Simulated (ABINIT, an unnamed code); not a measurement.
# Do two plane-wave codes agree on La2O3 (P-3m1)?, part 3 of 3

At matched settings, how closely do two programs agree for La2O3 (P-3m1)?

ABINIT 10.8.3 and the unnamed code; PBE and many-body steps on it, plane waves. Known limits of the many-body steps: not at the basis limit; f levels unsure; no spin-orbit coupling; coarse k mesh.

So far. Step 6 (ABINIT, norm-conserving, contour deformation): Against G0W0 in ABINIT (3×3×2 mesh, 186 bands, screening to 176.9 eV, Godby-Needs plasmon pole), the gap moves by +0.041 eV. Step 7 (unnamed code, norm-conserving, Godby-Needs plasmon pole): Against G0W0 in ABINIT (3×3×2 mesh, 186 bands, screening to 176.9 eV, Godby-Needs plasmon pole), the gap moves by +0.052 eV.

### Step 8. The unnamed code, PAW, contour deformation

This step: G0W0 on PBE, plane waves, PAW.

input.yaml reads:

```yaml
crystal:
  lattice:
    - [3.930777878, 0.0, 0.0]
    - [-1.965388939, 3.404153499, 0.0]
    - [0.0, 0.0, 6.11195352]
  atoms:
    - { symbol: La, position: [0.6666666667, 0.3333333333, 0.75376432] }
    - { symbol: La, position: [0.3333333333, 0.6666666667, 0.24623568] }
    - { symbol: O, position: [0.6666666667, 0.3333333333, 0.35410935] }
    - { symbol: O, position: [0.3333333333, 0.6666666667, 0.64589065] }
    - { symbol: O, position: [0.0, 0.0, 0.0] }
kpoints:
  mp_grid: { grid: [3, 3, 2] }
hamiltonian:
  xc: pbe
scf:
  occupations: { method: fixed }
gw:
  n_empty_bands: 166
  ecut_chi: 176.87
  qp_bands: [v2, c2]
  qp_kpoints:
    - [0.3333333333333, 0.0, 0.5]
    - [0.3333333333333, 0.3333333333333, 0.0]
    - [0.0, 0.0, 0.0]
  screening: { model: contour_deformation }
```

On the command line:

```
> dft run input.yaml --threads 8 --pin off --max-ram 14745MiB --backend cpu --events-out ev --progress --plain --runs-dir out
```

Numbers of over 12 decimals in the logs are rounded to 6 here.

Output:

```text
[...]
Crystal: 5 atoms, lattice volume = 81.784 Å³
Basis set: ecut = 420 eV, 1641 PW (Γ)
Bands: 25, of which v1, the nominal top of the filled ones, is band 20 counted from 1 (19 counted from 0)
Symmetry: 12 space group operations
[...]
k-points: 6 of 18
[...]
SCF iter   1: F=—  HF=-14212.060371 eV  |F-HF|=—  |Δ(HF+E_count)|=         —  Δρ=2.26e-3  dr2=3.92e-3  ethr=1.77e-3  ⟨swp⟩=4.8  Hψ=615  notcnv=0  defer=11
[...]
SCF iter   7: F=-14212.061648 eV  HF=-14212.061648 eV  |F-HF|=2.90e-8  |Δ(HF+E_count)|=   2.17e-8  Δρ=5.94e-6  dr2=2.66e-8  ethr=2.50e-10  ⟨swp⟩=13.0  Hψ=672  notcnv=0
SCF 1 converged in 7 iterations: F = -14212.061648 eV  dr2 = 2.66e-8
[...]
NSCF: frozen V_eff on 6 k-points
G₀W₀ screening: q 1/6
[... further progress lines ...]
[...]
SCF converged after 7 iterations
Free energy (F): -14212.061648 eV
[...]
Internal energy: -14212.061648 eV  (E = F + TS)
E sigma→0 (E₀):  -14212.061648 eV
Fermi energy:    9.636396 eV
[...]
--- Band table (eV; the first three rows and the last of 6) ---
  k-point 0: bands = [... 16 lower, 8.0497, 9.3255, 9.3255, 9.5893, 13.9942, 14.2805, 14.2805, 14.8590, ... 1 higher]
  k-point 1: bands = [... 16 lower, 8.7006, 8.9225, 9.4221, 9.4221, 14.3530, 14.3957, 14.3957, 14.6298, ... 1 higher]
  k-point 2: bands = [... 16 lower, 8.7633, 8.8983, 9.3656, 9.4372, 13.7216, 14.3720, 14.7424, 14.8589, ... 1 higher]
  k-point 5: bands = [... 16 lower, 9.1482, 9.4317, 9.4317, 9.4841, 13.9484, 14.5207, 14.5814, 14.5814, ... 1 higher]
--- G₀W₀: contour deformation, 6 samples at zero and on the imaginary axis and 1 off it, 18 q-points, 166 empty bands' worth ---
[...]
`?` marks the rows in doubt; gw_qp.tsv's column doubts and the gw_qp event give each row's grounds
[...]
0    19      9.3255   -24.5068     4.4668   -19.6655  0.7364     8.9489     8.9510  root
     0    20      9.5893   -24.9765     4.4576   -20.2002  0.7395     9.2692     9.2706  root
     0    21     13.9942   -11.5187    -6.3052   -20.0210  0.7805    16.2831    16.1912  root
     0    22     14.2805   -11.8789    -6.3080   -20.3394  0.7759    16.5240    16.4331  root
     3    19      9.3794   -24.7527     4.5443   -19.8370  0.7357     9.0059     9.0080  root
     3    20      9.6364   -25.0163     4.4698   -20.1891  0.7395     9.2773     9.2791  root
     3    21     14.0961   -13.8011    -6.4459   -22.7172  0.7663    16.6935    16.5663  root ?
     3    22     14.4605   -14.0984    -6.7589   -23.4309  0.7610    17.1886    17.0341  root ?
     4    19      8.9161   -23.8606     4.7509   -18.5940  0.7288     8.3957     8.4004  root
     4    20      9.6021   -25.6857     4.4037   -20.9231  0.7489     9.2415     9.2432  root
     4    21     13.5697    -9.1579    -4.5564   -14.8417  0.8041    14.7119    14.6971  root
     4    22     14.4158   -14.6293    -7.2286   -24.6276  0.7552    17.3792    17.1855  root ?
```

Elapsed: 2.1 s, on 8 threads of AMD EPYC 9R45, shared host; peak memory 0.77 GiB.

Numbers from this step:

- G0W0 gap on the points computed: 5.418 eV
- starting gap on the mesh: 3.933 eV
- Z at the valence top: 0.7395
- Z at the conduction bottom: 0.8041
- k of the valence top: 0, 0.3333, -0.5
- k of the conduction bottom: 0.3333, 0.3333, 0
- gap by the linearised equation: 5.435 eV

Against G0W0 in ABINIT (3×3×2 mesh, 186 bands, screening to 176.9 eV, contour deformation), the gap moves by +0.293 eV.

### Step 9. The unnamed code, norm-conserving, contour deformation

This step: G0W0 on PBE, plane waves, norm-conserving pseudopotentials.

input.yaml: that of step 8 with these lines changed.

```diff
@@ -15,2 +15,3 @@
   xc: pbe
+  pseudopotentials: { kind: nc, accuracy: standard }
 scf:
@@ -26 +27,4 @@
   screening: { model: contour_deformation }
+  pair_densities: pseudo
+basis:
+  ecutwfc: 1360.57
```

Output:

```text
[...]
Crystal: 5 atoms, lattice volume = 81.784 Å³
Basis set: ecut = 1360.57 eV, 9367 PW (Γ)
Bands: 25, of which v1, the nominal top of the filled ones, is band 20 counted from 1 (19 counted from 0)
Symmetry: 12 space group operations
[...]
k-points: 6 of 18
[...]
3    21     14.2590    -5.5620    -6.2492   -13.7765  0.7653    16.2967    16.2243  root
     3    22     14.6212    -5.1016    -6.5408   -13.6934  0.7604    16.7595    16.6722  root
     4    19      9.0764   -23.0191     4.7654   -17.7247  0.7286     8.5425     8.5474  root
     4    20      9.7522   -24.0230     4.3911   -19.2320  0.7481     9.3501     9.3522  root
     4    21     13.7355    -6.1307    -4.5326   -11.5189  0.8016    14.5993    14.5911  root
     4    22     14.5772    -4.8228    -6.9626   -13.9836  0.7545    16.8828    16.7755  root ?
[key lines of the parts left out:]
SCF converged after 11 iterations
Free energy (F): -3271.138753 eV
Fermi energy:    9.791623 eV
```

It took 4 s on 8 threads; peak memory 1.8 GiB; 27 s of CPU time.

Numbers from this step:

* G0W0 gap on the points computed: 5.170 eV
* starting gap on the mesh: 3.944 eV
* k of the valence top: 0, 0.3333, -0.5
* k of the conduction bottom: 0.3333, 0.3333, 0
* gap by the linearised equation: 5.180 eV

Against G0W0 in ABINIT (3×3×2 mesh, 186 bands, screening to 176.9 eV, contour deformation), the gap moves by +0.045 eV.

### Step 10. Side by side

Times are wall times on the hardware named with each run, good to a factor of about two.

| run | mesh | bands | screening cutoff (eV) | DFT gap (eV) | gap on the mesh (eV) | direct (eV) | ε∞ used | time |
| --- | --- | --- | --- | --- | --- | --- | --- | --- |
| ABINIT, norm-conserving, Godby-Needs plasmon pole | 3×3×2 | 186 | 176.9 | 3.940 | 5.084 | 5.144 | 4.56 | - |
| ABINIT, norm-conserving, contour deformation | 3×3×2 | 186 | 176.9 | 3.940 | 5.125 | 5.193 | 4.58 | - |
| unnamed code, norm-conserving, Godby-Needs plasmon pole | 3×3×2 | 186 | 176.87 | 3.944 | 5.136 | - | 4.56 | 4.5 s |
| unnamed code, PAW, contour deformation | 3×3×2 | 186 | 176.87 | 3.933 | 5.418 | - | 4.58 | 2.1 s |
| unnamed code, norm-conserving, contour deformation | 3×3×2 | 186 | 176.87 | 3.944 | 5.170 | - | 4.56 | 4 s |

### Step 11. What came out

| Item | Value |
| --- | --- |
| ABINIT, norm-conserving, Godby-Needs plasmon pole | 5.084 eV |
| ABINIT, norm-conserving, contour deformation | 5.125 eV |
| unnamed code, norm-conserving, Godby-Needs plasmon pole | 5.136 eV |
| unnamed code, PAW, contour deformation | 5.418 eV |
| unnamed code, norm-conserving, contour deformation | 5.170 eV |
| known limits | not at the basis limit; f levels unsure; no spin-orbit coupling; coarse k mesh |

In words: unnamed code, norm-conserving, Godby-Needs plasmon pole lies +0.052 eV from ABINIT, norm-conserving, Godby-Needs plasmon pole; the starts differ by +0.003 eV and the shifts by +0.049 eV. The unnamed code solves the quasiparticle equation for its root while ABINIT linearises it; linearised, the unnamed code gives 5.141 eV, +0.057 eV from ABINIT. The unnamed code, PAW, contour deformation lies +0.293 eV from ABINIT, norm-conserving, contour deformation; the starts differ by −0.007 eV and the shifts by +0.300 eV. The unnamed code solves the quasiparticle equation for its root while ABINIT linearises it; linearised, the unnamed code gives 5.435 eV, +0.310 eV from ABINIT. The unnamed code, norm-conserving, contour deformation lies +0.045 eV from ABINIT, norm-conserving, contour deformation; the starts differ by +0.003 eV and the shifts by +0.042 eV. The unnamed code solves the quasiparticle equation for its root while ABINIT linearises it; linearised, the unnamed code gives 5.180 eV, +0.055 eV from ABINIT. Rows with PAW differ in potentials and in the treatment of core-valence exchange; only pairs with norm-conserving files and the same frequency model test the programs themselves. The unnamed code builds its density on the GW mesh itself and its time holds the whole chain; ABINIT read a density from a denser mesh. Bands and cutoff are finite, so the gap is not at the basis limit. The miss can reach some tenths of an eV and take either sign; the mesh is an error of its own. In the G0W0 runs levels were corrected at 3 k points alone, so a gap called «on the mesh» is the least over those, and an edge elsewhere would be missed. A denser mesh or path gives a starting gap of 3.85 eV: the GW mesh misses a band edge, so its gaps are not the fundamental one. The 3×3×2 mesh is coarse for this cell (its supercell is 12 Å along the shortest edge). The RPA ε∞ on it, from the PBE start, is 4.52 and 4.58; such meshes misread the long-range screening, most where the gap is narrow. Empty 4f levels lie among the conduction bands. Their place in the start is unsure; it enters the screening, and the edge itself where they lie low. The many-body steps are scalar-relativistic: spin-orbit coupling is not in them.

[Paths, hosts, dates, memory and timing lines, banners, echoed tables and standing remarks are left out of the program output.]

[Logs are printed without paths, hosts, clocks, repeated set-up lines and the standing remarks that a program may print on its own settings, such as how far it seeks lower states.]

[Runs of the session that timed out or met a known fault of the program may be left out.]

[Hosts, paths, dates, database ids (printed as entryN), source tags and the programs' standing remarks are cut or masked in the printed files.]

[G0W0 gaps are taken among the corrected bands and points alone; a level outside them can change the order at an edge.]

[Where the unnamed code stands beside ABINIT at settings called matched, ABINIT's density can come from a denser mesh and the files from another edition; pairs whose starting gaps differed by over 0.03 eV were left out, so agreement reads better than it is.]
